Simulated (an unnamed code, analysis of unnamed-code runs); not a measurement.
## Migration in LaScO3 (Pnma): V_O hop (2.9 Å), charge +2

Wanted: path and barrier of a jump of O in LaScO3 (Pnma) at charge +2. The case: V_O hop (2.9 Å), in a cell of 40 host atoms with 1 O taken out.

Method: plane-wave PAW DFT, PBE; nudged elastic band between two relaxed defect structures at fixed charge in a uniform background, in the unnamed code.

Most raw output is cut from this account.

## Step 1: The structure

The cell holds 39 atoms: 8 La, 8 Sc and 23 O. Cell: a = 9.939 Å, b = 8.156 Å, c = 10.018 Å, α = 65.4°, β = 48.2°, γ = 66.4°. It derives from LaScO3 (space group Pnma). Nearest the centre at fractional (0.316, 0.086, 0.032): O36 at 1.47 Å, Sc14 at 1.52 Å, La5 at 2.17 Å, La1 at 2.55 Å, O38 at 2.62 Å, O31 at 2.62 Å, O26 at 2.70 Å, Sc11 at 2.97 Å. The cell carries charge +2.

The cell's shortest repeat is 8.2 Å.

## Step 2: Relaxation of the start point, charge +2

A barrier is counted from a minimum, so both ends are relaxed first. Small random displacements break the symmetry of the ideal sites, so that the defect can distort if it gains by it. The charge of +2 is set by the electron count, and a uniform background keeps the cell neutral.

qp2.start/input.yaml

```yaml
crystal:
  lattice:
    - [0.0, 8.14383348, 5.69789441]
    - [5.83496955, 0.0, 5.69789441]
    - [5.83496955, 8.14383348, 0.0]
  atoms:
    - { symbol: La, position: [0.15377151, 0.85806603, 0.09622849] }
    - { symbol: La, position: [0.65377151, 0.35806603, 0.59622849] }
    - { symbol: La, position: [0.35806603, 0.15377151, 0.39193397] }
    - { symbol: La, position: [0.85806603, 0.65377151, 0.89193397] }
    - { symbol: La, position: [0.14193397, 0.34622849, 0.10806603] }
    - { symbol: La, position: [0.64193397, 0.84622849, 0.60806603] }
    - { symbol: La, position: [0.34622849, 0.64193397, 0.40377151] }
    - { symbol: La, position: [0.84622849, 0.14193397, 0.90377151] }
[... 27 atom lines left out ...]
    - { symbol: O, position: [0.22317641, 0.98035258, 0.22297996] }
    - { symbol: O, position: [0.72317641, 0.48035258, 0.72297996] }
    - { symbol: O, position: [0.48035258, 0.22317641, 0.07349104] }
    - { symbol: O, position: [0.98035258, 0.72317641, 0.57349104] }
total_charge: 2
basis:
  ecutwfc: 420
  xc_grid: 2
hamiltonian:
  xc: pbe
kpoints:
  mp_grid: { grid: [1, 1, 1], shift: [0.25, 0.25, 0.25] }
scf:
  occupations: { method: fixed }
  max_iter: 80
output:
  forces: true
relax:
  f_tol: 0.015
  max_steps: 70
  random_displacement: { amplitude: 0.03, seed: 1193 }
```

Command:

```bash
> dft run input.yaml --threads 4 --pin off --max-ram 7536MiB --backend cpu --events-out ev --progress --plain --runs-dir out
```

The job ended after 31 s (4 threads of Arm Neoverse V1, shared host; peak memory 1 GiB; 2 min of CPU time).

Step by step:

| step | energy less that of the first step (eV) | largest force component (eV/Å) |
| --- | --- | --- |
| 1 | 0.0000 | 3.5843 |
| 2 | -1.3986 | 1.0060 |
| 3 | -1.8349 | 0.4811 |
| 4 | -1.8887 | 0.1270 |
| 5 | -1.9108 | 0.0366 |
| 6 | -1.9115 | 0.0122 |

The atoms that moved most (Å, from the sites as typed, ahead of the random displacement):

| atom | dx | dy | dz | length |
| --- | --- | --- | --- | --- |
| O34 | 0.057 | 0.242 | -0.023 | 0.249 |
| O29 | 0.049 | -0.230 | -0.027 | 0.236 |
| Sc14 | -0.019 | 0.188 | -0.108 | 0.218 |
| O36 | 0.059 | -0.139 | 0.157 | 0.218 |
| Sc11 | -0.015 | -0.188 | -0.108 | 0.217 |
| O26 | 0.057 | 0.134 | 0.151 | 0.210 |
| La2 | -0.058 | 0.000 | 0.155 | 0.165 |
| La7 | -0.021 | 0.143 | -0.055 | 0.155 |

The relaxed structure:

```xyz
39
Lattice="0.0000 8.1438 5.6979 5.8350 0.0000 5.6979 5.8350 8.1438 0.0000" Properties=species:S:1:pos:R:3 pbc="T T T"
La    5.6179    2.0350    5.7806
La    5.5113   10.1790    5.9197
La    3.1134    6.0466    2.9076
La    8.9483   14.3080    8.6039
La    2.7647    2.0353    2.7523
La    8.4691   10.1799    8.4761
La    6.0817    6.2507    5.5752
La    6.0801   14.1113    5.5753
Sc    8.7829    8.1750    5.7031
Sc    2.8839    8.1472    5.6829
Sc    5.8204    7.9560    2.7404
Sc    5.8409    8.1486    8.5918
Sc    5.8411    4.0665    2.8960
Sc   -0.0177    4.2595    2.7403
Sc    2.8824    4.0671   -0.0135
Sc    2.9461    4.0392    5.7025
O     9.0020   10.1790    5.1044
O     3.0290   10.1807    5.1296
O     5.6259    6.0816    2.2389
O     5.6299    6.1344    7.9364
O     5.9934   10.1787    9.1036
O     8.5318    6.0972    6.2780
O     2.6970    6.1175    6.2746
O     7.5245    7.8095    4.0072
O     1.6991    7.6551    4.0417
O     1.2444    0.5722    1.3100
O     7.0395    8.5889    6.8768
O     4.6114    4.6390    4.5074
O     4.6984   12.4242    4.5109
O     4.1560    3.6153    1.6583
O    10.0187   11.7048    7.3660
O    10.0166    8.6541    7.3680
O     4.1512    8.5985    7.3579
O     4.7062    7.9466    4.5153
O    10.4493   15.7240   10.2063
O     7.0814    3.4944    7.0141
O     7.0424   11.7675    6.8835
O     1.6832    4.3999    4.0137
O     7.5269   12.7049    9.7468
```

Neighbours of O36 at the end:

| atom | distance (Å) |
| --- | --- |
| Sc14 | 2.052 |
| Sc15 | 2.185 |
| La1 | 2.407 |
| La5 | 2.549 |
| O38 | 2.879 |
| O31 | 2.920 |
| O26 | 2.922 |
| O30 | 2.932 |
| O18 | 2.976 |

Numbers from this step:

| Property | Result |
| --- | --- |
| free energy | -80240.2503 eV |
| largest move from the ideal geometry of this structure, a common shift of the far atoms taken out | 0.2521 Å |

The relaxation gained 1.912 eV and ended with a largest force component of 0.012 eV/Å.

## Step 3: Relaxation of the end point, charge +2

The end point is relaxed in the same cell and settings, so that the two energies compare.

qp2.end/input.yaml

```yaml
crystal:
  lattice:
    - [0.0, 8.14383348, 5.69789441]
    - [5.83496955, 0.0, 5.69789441]
    - [5.83496955, 8.14383348, 0.0]
  atoms:
    - { symbol: La, position: [0.15377151, 0.85806603, 0.09622849] }
    - { symbol: La, position: [0.65377151, 0.35806603, 0.59622849] }
[... 2 atom lines left out ...]
    - { symbol: La, position: [0.14193397, 0.34622849, 0.10806603] }
[... 5 atom lines left out ...]
    - { symbol: Sc, position: [0.25, 0.25, 0.75] }
[... 2 atom lines left out ...]
    - { symbol: Sc, position: [0.5, 0.0, 0.0] }
    - { symbol: Sc, position: [0.0, 0.0, 0.5] }
[... 4 atom lines left out ...]
    - { symbol: O, position: [0.59194801, 0.80693376, 0.15805199] }
[... 5 atom lines left out ...]
    - { symbol: O, position: [0.02702004, 0.17650896, 0.02682359] }
[... 2 atom lines left out ...]
    - { symbol: O, position: [0.77682359, 0.01964742, 0.77702004] }
[... 1 atom line left out ...]
    - { symbol: O, position: [0.51964742, 0.77682359, 0.92650896] }
    - { symbol: O, position: [0.32349104, 0.97297996, 0.73035258] }
[... 3 atom lines left out ...]
    - { symbol: O, position: [0.408373, 1.192147, -0.158373] }
[... 1 atom line left out ...]
    - { symbol: O, position: [0.48035258, 0.22317641, 0.07349104] }
    - { symbol: O, position: [0.98035258, 0.72317641, 0.57349104] }
total_charge: 2
basis:
  ecutwfc: 420
  xc_grid: 2
hamiltonian:
  xc: pbe
kpoints:
  mp_grid: { grid: [1, 1, 1], shift: [0.25, 0.25, 0.25] }
scf:
  occupations: { method: fixed }
  max_iter: 80
output:
  forces: true
relax:
  f_tol: 0.015
  max_steps: 70
  random_displacement: { amplitude: 0.03, seed: 1193 }
```

Run time: 29 s. Hardware: 4 threads; peak memory 1 GiB; 1.8 min of CPU time.

The steps of the relaxation:

| step | energy less that of the first step (eV) | largest force component (eV/Å) |
| --- | --- | --- |
| 1 | 0.0000 | 2.7443 |
| 2 | -1.3117 | 0.9592 |
| 3 | -1.6006 | 0.3402 |
| 4 | -1.7041 | 0.1118 |
| 5 | -1.7107 | 0.0344 |
| 6 | -1.7114 | 0.0071 |

The atoms that moved most (Å, from the sites as typed, ahead of the random displacement):

| atom | dx | dy | dz | length |
| --- | --- | --- | --- | --- |
| La1 | -0.109 | -0.162 | -0.072 | 0.208 |
| La5 | 0.140 | -0.076 | 0.128 | 0.204 |
| Sc15 | 0.159 | 0.070 | -0.099 | 0.200 |
| O36 | 0.114 | 0.054 | -0.132 | 0.183 |
| Sc14 | -0.081 | 0.040 | 0.143 | 0.170 |
| O22 | -0.142 | -0.071 | 0.056 | 0.168 |
| O34 | 0.049 | 0.140 | 0.025 | 0.150 |
| O31 | 0.125 | -0.043 | -0.058 | 0.145 |

Neighbours of O36 at the end:

| atom | distance (Å) |
| --- | --- |
| Sc14 | 2.081 |
| Sc11 | 2.120 |
| La5 | 2.511 |
| La2 | 2.521 |
| O38 | 2.838 |
| O26 | 2.908 |
| O31 | 2.946 |
| O24 | 2.972 |

Read from the output:

```
free energy                                                                                       : -80240.1252 eV
largest move from the ideal geometry of this structure, a common shift of the far atoms taken out : 0.2173 Å
```

The relaxation gained 1.711 eV and ended with a largest force component of 0.0071 eV/Å. The end lies 0.125 eV above the start.

## Step 4: Nudged elastic band, charge +2

3 movable images are laid between the ends on a pair-potential path, which keeps atoms from colliding in the first guess. Each image feels the true force across the path and a spring force along it. The highest image is set to climb to the top of the path.

This step: plane-wave PAW DFT, PBE; nudged elastic band between two relaxed defect structures at fixed charge in a uniform background.

qp2.neb/input.yaml

```yaml
crystal:
  lattice:
    - [0.0, 8.14383348, 5.69789441]
    - [5.83496955, 0.0, 5.69789441]
    - [5.83496955, 8.14383348, 0.0]
  atoms:
    - { symbol: La, position: [0.15080196, 0.86371263, 0.09907824] }
    - { symbol: La, position: [0.67215622, 0.36677683, 0.57774858] }
    - { symbol: La, position: [0.35960222, 0.15069681, 0.38287912] }
    - { symbol: La, position: [0.86668622, 0.64333323, 0.89022328] }
    - { symbol: La, position: [0.12957019, 0.35346982, 0.12034469] }
    - { symbol: La, position: [0.64306933, 0.84450831, 0.60693813] }
    - { symbol: La, position: [0.35185906, 0.62660619, 0.41567784] }
    - { symbol: La, position: [0.83461887, 0.14387316, 0.89813674] }
    - { symbol: Sc, position: [0.24976148, 0.75115401, 0.75406535] }
    - { symbol: Sc, position: [0.75176768, 0.24559268, 0.24864298] }
    - { symbol: Sc, position: [0.23019004, 0.25076746, 0.74674287] }
    - { symbol: Sc, position: [0.75373269, 0.75416256, 0.24685222] }
    - { symbol: Sc, position: [0.00326749, 0.50498535, 0.49606179] }
    - { symbol: Sc, position: [0.50349695, -0.02256346, 0.01953567] }
    - { symbol: Sc, position: [0.00153178, -0.00389265, 0.49787697] }
    - { symbol: Sc, position: [0.49594512, 0.50486298, 4.128e-05] }
    - { symbol: O, position: [0.30148455, 0.59435481, 0.94841324] }
    - { symbol: O, position: [0.81563214, 0.08463535, 0.43447501] }
    - { symbol: O, position: [0.08776895, 0.30516633, 0.65900357] }
    - { symbol: O, position: [0.59063273, 0.80223792, 0.16262058] }
    - { symbol: O, position: [0.91021282, 0.68749728, 0.33964804] }
    - { symbol: O, position: [0.19415371, 0.90764892, 0.55453644] }
    - { symbol: O, position: [0.6950891, 0.40612225, 0.05608837] }
    - { symbol: O, position: [0.18633459, 0.5169492, 0.77260983] }
    - { symbol: O, position: [0.67906922, 0.03026478, 0.26092106] }
    - { symbol: O, position: [0.04345671, 0.186461, 0.02680469] }
    - { symbol: O, position: [0.52755262, 0.67934068, 0.52709827] }
    - { symbol: O, position: [0.2851981, 0.50586381, 0.28443715] }
    - { symbol: O, position: [0.75602827, 0.03565483, 0.76956259] }
    - { symbol: O, position: [0.01136008, 0.27967661, 0.43257695] }
    - { symbol: O, position: [0.50650573, 0.78625559, 0.93075669] }
    - { symbol: O, position: [0.31955785, 0.97354951, 0.74309867] }
    - { symbol: O, position: [0.81786331, 0.47347162, 0.23796977] }
    - { symbol: O, position: [0.48084236, 0.31160915, 0.49493825] }
    - { symbol: O, position: [0.96560858, 0.82562587, 0.96518032] }
    - { symbol: O, position: [0.22324339, 1.00776342, 0.20584338] }
    - { symbol: O, position: [0.7230521, 0.4850246, 0.72190478] }
    - { symbol: O, position: [0.47811424, 0.22629835, 0.06216091] }
    - { symbol: O, position: [0.99034221, 0.72025058, 0.56971806] }
total_charge: 2
basis:
  ecutwfc: 420
  xc_grid: 2
hamiltonian:
  xc: pbe
kpoints:
  mp_grid: { grid: [1, 1, 1], shift: [0.25, 0.25, 0.25] }
scf:
  occupations: { method: fixed }
  max_iter: 80
output:
  forces: true
neb:
  images: 3
  f_tol: 0.03
  climbing: true
  initial_path: idpp
  max_iterations: 45
  order_check: false
  final_atoms:
    - { symbol: La, position: [0.14587983, 0.85207494, 0.08422446] }
    - { symbol: La, position: [0.64361735, 0.36547234, 0.60178732] }
[... 2 atom lines left out ...]
    - { symbol: La, position: [0.13548655, 0.37388272, 0.1050875] }
[... 5 atom lines left out ...]
    - { symbol: Sc, position: [0.24929868, 0.24548811, 0.75612252] }
[... 2 atom lines left out ...]
    - { symbol: Sc, position: [0.52097655, 0.00288798, -0.01610299] }
    - { symbol: Sc, position: [-0.01904274, 0.00034629, 0.52759092] }
[... 4 atom lines left out ...]
    - { symbol: O, position: [0.58520831, 0.80936182, 0.15889036] }
[... 5 atom lines left out ...]
    - { symbol: O, position: [0.02027345, 0.16819775, 0.02711311] }
[... 2 atom lines left out ...]
    - { symbol: O, position: [0.77940732, 0.02058731, 0.78292929] }
[... 1 atom line left out ...]
    - { symbol: O, position: [0.50013168, 0.78483547, 0.94070289] }
    - { symbol: O, position: [0.32326888, 0.97519198, 0.72334233] }
[... 3 atom lines left out ...]
    - { symbol: O, position: [0.38924407, 1.18675494, -0.13264032] }
[... 1 atom line left out ...]
    - { symbol: O, position: [0.46670101, 0.22315089, 0.07890605] }
    - { symbol: O, position: [0.98836371, 0.72822453, 0.56228188] }
```

Elapsed: 4.1 min, on 4 threads; peak memory 2.5 GiB.

The path, image by image:

| image | path (Å) | energy (eV) | O36: x, y, z (Å) |
| --- | --- | --- | --- |
| 0 | 0.000 | 0.0000 | 7.081, 3.494, 7.014 |
| 1 | 0.725 | 0.2968 | 6.958, 3.137, 7.300 |
| 2 | 1.449 | 0.5571 | 6.713, 2.696, 7.682 |
| 3 | 2.406 | 0.2430 | 6.351, 2.183, 8.318 |
| 4 | 3.363 | 0.1251 | 6.151, 2.090, 8.980 |

Read from the output:

| Item | Value |
| --- | --- |
| free energy | -80239.6932 eV |
| barrier forward | 0.5571 eV |
| barrier backward | 0.4320 eV |
| end less start | 0.1251 eV |
| hop length | 2.589 Å |

Track of the atom that was set to move:

| image | x (Å) | y (Å) | z (Å) | nearest neighbour | distance (Å) |
| --- | --- | --- | --- | --- | --- |
| 0 | 7.081 | 3.494 | 7.014 | Sc | 2.052 |
| 1 | 6.958 | 3.137 | 7.3 | Sc | 2.002 |
| 2 | 6.713 | 2.696 | 7.682 | Sc | 1.973 |
| 3 | 6.351 | 2.183 | 8.318 | Sc | 2.044 |
| 4 | 6.151 | 2.09 | 8.98 | Sc | 2.081 |

The band met its tolerance of 0.03 eV/Å after 12 iterations, with image 2 on top (the start counts as 0). O36, which moves farthest between the ends, has 2 Sc at 2.05 to 2.18 Å nearest at the start and 1 Sc at 1.97 Å at the top.

## Step 5: Saddle search from image 2

A minimum-mode search from an image of the band needs no end points, and checks the top by another method.

This step: plane-wave PAW DFT, PBE; minimum-mode saddle search in a defect supercell, started from an image of the band.

qp2.saddle/input.yaml

```yaml
crystal:
  lattice:
    - [0.0, 8.14383348, 5.69789441]
    - [5.83496955, 0.0, 5.69789441]
    - [5.83496955, 8.14383348, 0.0]
  atoms:
    - { symbol: La, position: [0.14445372, 0.86743914, 0.09127825] }
    - { symbol: La, position: [0.67323716, 0.37283682, 0.57526378] }
    - { symbol: La, position: [0.35795367, 0.15372514, 0.38488973] }
    - { symbol: La, position: [0.85779933, 0.64245337, 0.8970601] }
    - { symbol: La, position: [0.13148766, 0.37870841, 0.1151029] }
    - { symbol: La, position: [0.64441098, 0.84380075, 0.60343697] }
    - { symbol: La, position: [0.35543256, 0.61538716, 0.41647873] }
    - { symbol: La, position: [0.84055481, 0.15299566, 0.90560112] }
[... 27 atom lines left out ...]
    - { symbol: O, position: [0.26438365, 1.0837664, 0.06665655] }
    - { symbol: O, position: [0.72977818, 0.47852317, 0.72032143] }
    - { symbol: O, position: [0.48564963, 0.22670299, 0.06498196] }
    - { symbol: O, position: [0.99469431, 0.7235426, 0.56396618] }
total_charge: 2
basis:
  ecutwfc: 420
  xc_grid: 2
hamiltonian:
  xc: pbe
kpoints:
  mp_grid: { grid: [1, 1, 1], shift: [0.25, 0.25, 0.25] }
scf:
  occupations: { method: fixed }
  max_iter: 80
output:
  forces: true
saddle:
  mode_guess:
    - [-0.0408, -0.0446, 0.005]
    - [0.0159, -0.0091, -0.0163]
[... 2 atom lines left out ...]
    - [0.035, 0.0117, 0.0691]
[... 5 atom lines left out ...]
    - [0.0356, 0.1425, 0.0233]
[... 2 atom lines left out ...]
    - [-0.0074, -0.065, 0.0723]
[... 5 atom lines left out ...]
    - [0.007, -0.0307, -0.0057]
[... 5 atom lines left out ...]
    - [-0.0591, -0.1009, -0.1108]
[... 2 atom lines left out ...]
    - [0.0251, 0.038, 0.0011]
    - [-0.0304, 0.0326, 0.0011]
    - [0.0011, 0.0182, -0.016]
    - [-0.043, -0.0476, 0.0026]
[... 3 atom lines left out ...]
    - [-0.3705, -0.5825, 0.6213]
[... 1 atom line left out ...]
    - [0.0536, -0.0212, -0.0646]
    - [0.021, -0.0063, -0.0112]
  f_tol: 0.05
  max_steps: 30
  order_check: false
  dr2_threshold: 1.0e-08
```

It took 2.7 min on 4 threads; peak memory 1 GiB.

This step gave:

```
free energy     : -80239.6933 eV
barrier forward : 0.5570 eV
barrier of band : 0.5571 eV
```

This gives 0.557 eV against the band's 0.557 eV: both methods end at the same energy.

## Step 6: Summary of results

```yaml
barrier_forward: 0.56 eV
barrier_backward: 0.43 eV
end_less_start: 0.13 eV
hop_length: 2.59 Å
band_iterations_as_the_log_counts_them: 12
saddle_search_from_image_2: 0.56 eV
```

**Reading.** The top of the band lies 0.56 eV above the start and 0.43 eV above the end. With an assumed prefactor of 1e13 per second it gives one hop a second along this one path at about 220 K; whether such hops link up through the crystal wasn't checked. No image-charge correction is applied; it largely cancels along a path if the charge stays localised alike. Keep in mind: one k-point off the zone centre stands for the whole zone; periodic copies of the defect are only 8.2 Å apart; spin–orbit coupling, which can matter with heavy atoms, is left out.

[Logs are printed without paths, hosts, clocks, repeated set-up lines and the standing remarks that a program may print on its own settings, such as how far it seeks lower states.]

[Hosts, paths, dates, database ids (printed as entryN), source tags and the programs' standing remarks are cut or masked in the printed files.]
